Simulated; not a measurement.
# Starting-point dependence of the GW gap of BaTiO3 (R3m), part 2 of 2

How much of the starting functional survives in the G0W0 gap of BaTiO3 (R3m)?

G0W0 on several functionals, plane waves, PAW. Known limits of the many-body steps: not at the basis limit; no spin-orbit coupling; coarse k mesh.

So far. Step 2 (G0W0 on LDA): The gap on the mesh goes from 2.35 eV to 4.09 eV, a correction of +1.74 eV. Between the two edge states, bare exchange in place of the xc potential would open the gap by 12.50 eV, and correlation takes back 10.76 eV.

In doubt: masses and optical values from hybrid runs of this build are listed as unsure (steps 3, 4), which bears on the screening that GW takes from such a start.

### 3. G0W0 on HSE06

The same correction from a different start measures what one shot leaves open.

This step: G0W0 on HSE06, plane waves, PAW.

The input, input.yaml:

```yaml
crystal:
  lattice:
    - [2.8273666084, 1.6323808724, 2.3183934932]
    - [-2.8273666084, 1.6323808724, 2.3183934932]
    - [0.0, -3.2647617449, 2.3183934932]
  atoms:
    - { symbol: Ba, position: [0.0, 0.0, 0.0] }
    - { symbol: Ti, position: [0.4845, 0.4845, 0.4845] }
    - { symbol: O, position: [0.5086, 0.5086, 0.0175] }
    - { symbol: O, position: [0.0175, 0.5086, 0.5086] }
    - { symbol: O, position: [0.5086, 0.0175, 0.5086] }
kpoints:
  mp_grid: { grid: [4, 4, 4] }
hamiltonian:
  xc: hse06
  pseudopotentials: { kind: paw, paw: { folder: "./paw" } }
scf:
  occupations: { method: fixed }
gw:
  n_empty_bands: 236
  ecut_chi: 138
  qp_bands: [v2, c2]
  qp_kpoints: band_edges
  screening: { model: contour_deformation }
```

Started as:

```
$ dft run input.yaml --threads 3 --pin off --max-ram 92160MiB --backend cuda --events-out ev --progress --plain --runs-dir out --devices 1 --max-vram 13GiB
```

Numbers of over 12 decimals in the logs are rounded to 6 here.

Output:

```text
GPUs: using 1 of 1 available (devices: 1).
[...]
davidson cushion auto → on  (no smearing: the cushion is to keep the highest requested band from converging to the state above it; pin scf.eigensolver.cushion to override)
[...]
GPU FFT provider: cuFFT
GPU libraries: cuBLAS 13.8.2, cuFFT 12.4.0, cuSOLVER 12.3.4
Crystal: 5 atoms, lattice volume = 64.201 Å³
Basis set: ecut = 420 eV, 1237 PW (Γ)
Bands: 25, of which v1, the nominal top of the filled ones, is band 20 counted from 1 (19 counted from 0)
Symmetry: 6 space group operations
[...]
k-points: 13 of 64 (time reversal used)
[...]
GPU buffer pool allocated for 19683 grid points (all kernels)
[...]
SCF iter   1: F=—  HF=-10159.880214 eV  |F-HF|=—  |Δ(HF+E_count)|=         —  Δρ=4.69e-2  dr2=1.51e0  ethr=1.00e-1  ⟨swp⟩=4.6  Hψ=965  notcnv=0
[...]
SCF iter   6: F=-10159.764146 eV  HF=-10159.764151 eV  |F-HF|=4.42e-6  |Δ(HF+E_count)|=   1.08e-3  Δρ=3.08e-4  dr2=3.68e-5  ethr=2.66e-6  ⟨swp⟩=4.2  Hψ=969  notcnv=0  defer=1
SCF 1 stopped early in 6 iterations: F = -10159.764146 eV  dr2 = 3.68e-5
[...]
GPU FFT provider: cuFFT
GPU libraries: cuBLAS 13.8.2, cuFFT 12.4.0, cuSOLVER 12.3.4
[...]
GPU buffer pool allocated for 19683 grid points (all kernels)
[...]
Free energy (F): -10163.664796 eV
Frozen-core exchange: fock
[...]
Internal energy: -10163.664796 eV  (E = F + TS)
E sigma→0 (E₀):  -10163.664796 eV
Fermi energy:    9.171231 eV
[...]
--- Band table (eV; the first three rows and the last of 13) ---
  k-point 0: bands = [... 16 lower, 8.0053, 8.7041, 8.8117, 8.8117, 13.0610, 13.0610]
  k-point 1: bands = [... 16 lower, 7.6932, 7.9023, 8.5391, 8.5487, 13.1544, 13.8114]
  k-point 2: bands = [... 16 lower, 7.4467, 7.4833, 8.1959, 8.3068, 13.2353, 14.6286]
  k-point 12: bands = [... 16 lower, 6.7644, 9.1579, 9.1579, 9.1712, 15.2707, 15.4399]
  guard bands above this table: 3 of the run's 25 bands. The solve was not asked for them (output.publish_guard_bands: true or output.eigenvalues: true publishes all)
[...]
0    19      8.8117   -25.9693     3.8867   -22.3002  0.7729     9.0288     9.0293  root
     0    20      8.8117   -25.9693     3.8867   -22.3002  0.7729     9.0288     9.0293  root
     0    21     13.0610   -12.3132    -5.7531   -18.7621  0.7816    13.7620    13.7567  root
     0    22     13.0610   -12.3132    -5.7531   -18.7621  0.7816    13.7620    13.7567  root
     1    19      8.5391   -25.5130     3.8466   -21.8569  0.7715     8.7292     8.7296  root
     1    20      8.5487   -25.8811     3.9663   -22.1232  0.7713     8.7565     8.7570  root
     1    21     13.1544   -12.4958    -5.8166   -19.0135  0.7791    13.8611    13.8556  root
     1    22     13.8114   -13.2762    -5.9991   -20.0030  0.7674    14.5458    14.5391  root
[...]
12    19      9.1579   -25.8981     4.2688   -21.8743  0.7663     9.4022     9.4029  root
    12    20      9.1712   -25.9227     4.2788   -21.8899  0.7663     9.4165     9.4172  root
    12    21     15.2707   -14.0875    -6.8524   -21.6442  0.7357    15.9839    15.9750  root
    12    22     15.4399   -14.2028    -6.9258   -21.8386  0.7329    16.1590    16.1498  root
```

It took 52 s on 1 × NVIDIA H100 80GB HBM3 (shared by 6 runs) with 3 threads of AMD EPYC 7R13 (Zen 3), shared host; peak memory 1.5 GiB.

This step gave:

* bands summed: 256
* RPA ε∞ on this mesh (eigenvalues): 4.092, 4.381, 4.381
* plane waves in the screening matrix: 251
* q-points in the mesh: 64
* G0W0 gap on the mesh: 4.340 eV
* k of the valence top: -0.5, -0.5, -0.5
* k of the conduction bottom: 0, 0, 0
* starting gap on the mesh: 3.890 eV
* Z at the valence top: 0.7663
* Z at the conduction bottom: 0.7816
* least direct G0W0 gap on the computed points: 4.727 eV

Against the run with 4×4×4 mesh, 236 empty bands, screening to 138 eV on LDA, the gap moves by +0.25 eV, while the start moved by +1.54 eV.

### 4. G0W0 on PBE0

This step: G0W0 on PBE0, plane waves, PAW.

Changes to input.yaml since step 3:

```diff
@@ -14,3 +14,3 @@
 hamiltonian:
-  xc: hse06
+  xc: pbe0
   pseudopotentials: { kind: paw, paw: { folder: "./paw" } }
```

Output:

```text
GPUs: using 1 of 1 available (devices: 1).
[...]
GPU FFT provider: cuFFT
GPU libraries: cuBLAS 13.8.2, cuFFT 12.4.0, cuSOLVER 12.3.4
Crystal: 5 atoms, lattice volume = 64.201 Å³
Basis set: ecut = 420 eV, 1237 PW (Γ)
Bands: 25, of which v1, the nominal top of the filled ones, is band 20 counted from 1 (19 counted from 0)
Symmetry: 6 space group operations
[...]
k-points: 13 of 64 (time reversal used)
[...]
1    21     13.5176   -12.4706    -5.6735   -18.6153  0.7917    13.9908    13.9887  root
     1    22     14.1847   -13.2558    -5.8436   -19.5992  0.7810    14.6872    14.6846  root
[...]
12    19      8.7668   -25.9035     4.1318   -22.2787  0.7795     9.2713     9.2737  root
    12    20      8.7798   -25.9278     4.1415   -22.2944  0.7795     9.2855     9.2879  root
    12    21     15.6613   -14.0786    -6.6484   -21.2270  0.7524    16.1648    16.1612  root
    12    22     15.8315   -14.1957    -6.7187   -21.4227  0.7499    16.3436    16.3398  root
[key lines of the parts left out:]
Free energy (F): -10163.151236 eV
Fermi energy:    8.779823 eV
```

Wall time 44 s (1 × NVIDIA H100 80GB HBM3 (shared by 6 runs) with 3 threads); peak memory 1.5 GiB.

This step gave:

| Property | Result |
| --- | --- |
| bands summed | 256 |
| RPA ε∞ on this mesh (eigenvalues) | 3.853, 4.107, 4.107 |
| plane waves in the screening matrix | 251 |
| G0W0 gap on the mesh | 4.600 eV |
| k of the valence top | -0.5, -0.5, -0.5 |
| k of the conduction bottom | 0, 0, 0 |
| starting gap on the mesh | 4.643 eV |
| least direct G0W0 gap on the computed points | 4.982 eV |

Against the run with 4×4×4 mesh, 236 empty bands, screening to 138 eV on HSE06, the gap moves by +0.26 eV, while the start moved by +0.75 eV.

### 5. The starts together

All on the 4×4×4 mesh with 236 empty bands and screening to 138 eV. Times are wall times on 1 × NVIDIA H100 80GB HBM3 (shared by 6 runs) with 3 threads of AMD EPYC 7R13 (Zen 3), shared host, good to a factor of about two.

```
start  starting gap (eV)  shift (eV)  G0W0 gap (eV)  RPA ε∞ (harmonic mean)  Z (valence, conduction)  time
  LDA               2.35       +1.74           4.09                    5.69               0.72, 0.74  23 s
HSE06               3.89       +0.45           4.34                    4.28               0.77, 0.78  52 s
 PBE0               4.64       −0.04           4.60                    4.02               0.78, 0.79  44 s
```

The parts of the quasiparticle energy at the two band edges (eV; QP = start + Σx + Σc − Vxc):

```
  run               edge  start      Σx     Σc     Vxc     Z     QP
  LDA        valence top   9.82  -25.76   4.61  -20.90  0.72   9.56
  LDA  conduction bottom  12.17  -13.03  -6.16  -20.67  0.74  13.65
HSE06        valence top   9.17  -25.92   4.28  -21.89  0.77   9.42
HSE06  conduction bottom  13.06  -12.31  -5.75  -18.76  0.78  13.76
 PBE0        valence top   8.78  -25.93   4.14  -22.29  0.78   9.29
 PBE0  conduction bottom  13.42  -12.29  -5.61  -18.37  0.79  13.89
```

For a hybrid start, Vxc holds its share of exact exchange.

### 6. Summary of results

```
G0W0@LDA     : 4.09 eV (start 2.35 eV)
G0W0@HSE06   : 4.34 eV (start 3.89 eV)
G0W0@PBE0    : 4.60 eV (start 4.64 eV)
known limits : not at the basis limit; no spin-orbit coupling; coarse k mesh
```

**Reading.** The starting gaps span 2.29 eV and the G0W0 gaps 0.51 eV. Between LDA and PBE0, 0.51 eV of the 2.29 eV survives, 22 %. PBE0 screens less than LDA (ε∞ 4.02 against 5.69). Of the 0.51 eV by which its G0W0 gap is higher, the correlation part gives +1.01 eV, and exchange with the one-particle terms, which follow the orbitals, −0.50 eV. The smallest correction, −0.04 eV, is on PBE0, the start nearest to reproducing itself. Bands and cutoff are finite, so the gap is not at the basis limit. The miss can reach some tenths of an eV and take either sign; the mesh is an error of its own. The 4×4×4 mesh is coarse for this cell (its supercell is 16 Å along the shortest edge). The RPA ε∞ on it, from the LDA start, is 5.39 and 5.86; such meshes misread the long-range screening, most where the gap is narrow. The program warns that the mesh is coarse for exact exchange, which bears on the hybrid start's gap. The many-body steps are scalar-relativistic: spin-orbit coupling is not in them.

[Paths, hosts, dates, memory and timing lines, banners, echoed tables and standing remarks are left out of the program output.]

[Logs are printed without paths, hosts, clocks, repeated set-up lines and the standing remarks that a program may print on its own settings, such as how far it seeks lower states.]

[Runs of the session that timed out or met a known fault of the program may be left out.]

[Cells called generated may have been cut or substituted from an entry of the Crystallography Open Database or the Materials Project.]

[Hosts, paths, dates, database ids (printed as entryN), source tags and the programs' standing remarks are cut or masked in the printed files.]
